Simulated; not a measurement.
# TiOs (Pm-3m): vibrational entropy S against temperature, fitted and tested on a withheld row

System: TiOs (Pm-3m), 1 Ti and 1 Os in the cell. Cell as run: a = 3.062, b = 3.062, c = 3.062 Å, angles 90.0, 90.0, 90.0°, 2 atoms. From the study “TiOs (Pm-3m): phonons and vibrational spectra”.

Method: DFT PBEsol, scalar-relativistic, plane waves, PAW; PAW set soft_1. Settings shared by all rows: cutoff 420 eV, 16×16×16 k-mesh, 4×4×4 q-mesh, Methfessel-Paxton occupations, smearing width 0.2 eV, PAW set soft 1. Spin-orbit coupling is left out, which can matter for the heavy elements here. These are harmonic frequencies at zero temperature: anharmonic shifts, linewidths and thermal expansion are left out.

Harmonic thermodynamic functions per atom, from the density of states. Interpolated from a 4×4×4 q mesh.

Computed values, one withheld:

```
temperature (K)  vibrational entropy S (J/mol-atom/K)
              0                                  0.00
             50                                  1.44
            100                                  7.06
            200                                 18.73
            300                                     ?
            400                                 34.17
            500                                 39.50
            600                                 43.91
            700                                 47.68
            800                                 50.96
            900                                 53.86
           1000                                 56.46
```

Q: Choose a law, fit it, and give the withheld vibrational entropy S (temperature = 300 K).

**Law.** At high temperature the harmonic entropy is S = 3R [ln(T/θ₀) + 1] + b/T², with kθ₀ the geometric mean of ħω, so S − 3R ln T is a straight line in 1/T² (3R = 24.943 J/(mol K), T in K). Only rows from 300 K up are used. In symbols, S − 3R ln T = c0 + c1 (10⁴/T²), with vibrational entropy S in J/mol-atom/K.

**Fit.** Least squares on 7 rows: the means are 0.026951 for 10⁴/T² and -115.658 for S − 3R ln T; the sums about the means are Sxx = 0.00210642 and Sxy = 0.0226363. So c1 = Sxy/Sxx = 10.7463 and c0 = -115.658 − c1 × 0.026951 = -115.947.

```
temperature (K)    10⁴/T²  S − 3R ln T  computed     fit  computed − fit
            400    0.0625    -115.2775     34.17  34.172          -0.002
            500      0.04    -115.5135     39.50  39.496           0.004
            600  0.027778    -115.6512     43.91  43.913          -0.003
            700  0.020408    -115.7262     47.68  47.679           0.001
            800  0.015625    -115.7769     50.96  50.958           0.002
            900  0.012346    -115.8149     53.86  53.861          -0.001
           1000      0.01    -115.8429     56.46  56.463          -0.003
```

The intercept is 3R (1 − ln θ₀), so θ₀ = exp(1 − c0/3R) = 284 K, or 197 cm⁻¹.

**Prediction.** At temperature = 300 K, 10⁴/T² = 0.11111, the fit gives S − 3R ln T = -114.7530, so the law predicts 27.519 J/mol-atom/K. The computed value is 27.50 J/mol-atom/K, 0.019 below the prediction (0.1 % of it). The row lies beyond the fitted rows, so this is an extrapolation.

So the prediction fails: the law follows the fitted rows but not this one.

Run time: 8.3 min on 4 threads of Arm Neoverse V2, shared host (DFPT phonons, PBEsol, TiOs, 2 atoms, k-mesh 16×16×16, cutoff 420 eV, q-mesh 4×4×4).

[Logs are printed without paths, hosts, clocks, repeated set-up lines and the standing remarks that a program may print on its own settings, such as how far it seeks lower states.]

[Hosts, paths, dates, database ids (printed as entryN), source tags and the programs' standing remarks are cut or masked in the printed files.]
